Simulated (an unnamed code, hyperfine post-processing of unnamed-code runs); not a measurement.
# A contact shift by hand: 23Na in Rb2NaFeF6

A spin-polarised calculation (DFT, PBEsol+U, plane-wave PAW, default files (PAW set soft_2), collinear spin, scalar-relativistic; the unnamed code) with all Fe moments parallel (S = 2.5 each) puts a spin density ρ↑ − ρ↓ of 0.1312 e/Å³, counted along the moments, at one Na nucleus (6 Fe through links of 180° (6)). Take g = 2, spin-only moments and Θ = 0 K (a pure Curie law); γ/2π of 23Na is 11.2688 MHz/T.

**Task.** Find the contact field, the hyperfine constant and the contact shift at 330 K and 360 K, supposing that the crystal is a paramagnet with these local moments at both.

1. A spin density ρ_s carries a moment density μB ρ_s, and the contact field is B_c = (2μ₀/3) μB ρ_s. For 1 e/Å³ that is 7.769 T, so B_c = 1.019 T.

2. With H = A S·I summed over the ions, A = γB_c/(2πS) = 11.2688 × 1.019 / 2.5 = 4.59 MHz.

3. In a field B0 the paramagnet reaches only a fraction of saturation, M/M_sat = g μB (S + 1) B0 / [3 k_B (T − Θ)]. At 330 K this is 4.7495e-03 per tesla, or 1.12 % at 2.35 T.

4. The shift is that fraction of B_c over B0, so B0 drops out: δ = 1.019 × 4.7495e-03 × 10⁶ = 4840 ppm at 330 K.

5. At 360 K it scales by (330 − Θ)/(360 − Θ) = 0.917, to 4440 ppm.

6. The sign says that the spin at the nucleus is parallel to the Fe moments, as where half-filled orbitals delocalise onto the site. Over this level and the 2 others of the session's ladder with the same moment and an open gap (any hybrids aside), the field runs from 1.02 to 1.19 T. Orbital and pseudocontact parts are not included.

The run (unnamed code, SCF and fields at the nuclei, PBEsol+U, spin-polarised, Rb2NaFeF6, 20 atoms, k-mesh 4×4×4, cutoff 420 eV) took 17 s on 4 threads of Intel Xeon 6975P-C (Granite Rapids), shared host.

[Hosts, paths, dates, database ids (printed as entryN), source tags and the programs' standing remarks are cut or masked in the printed files.]
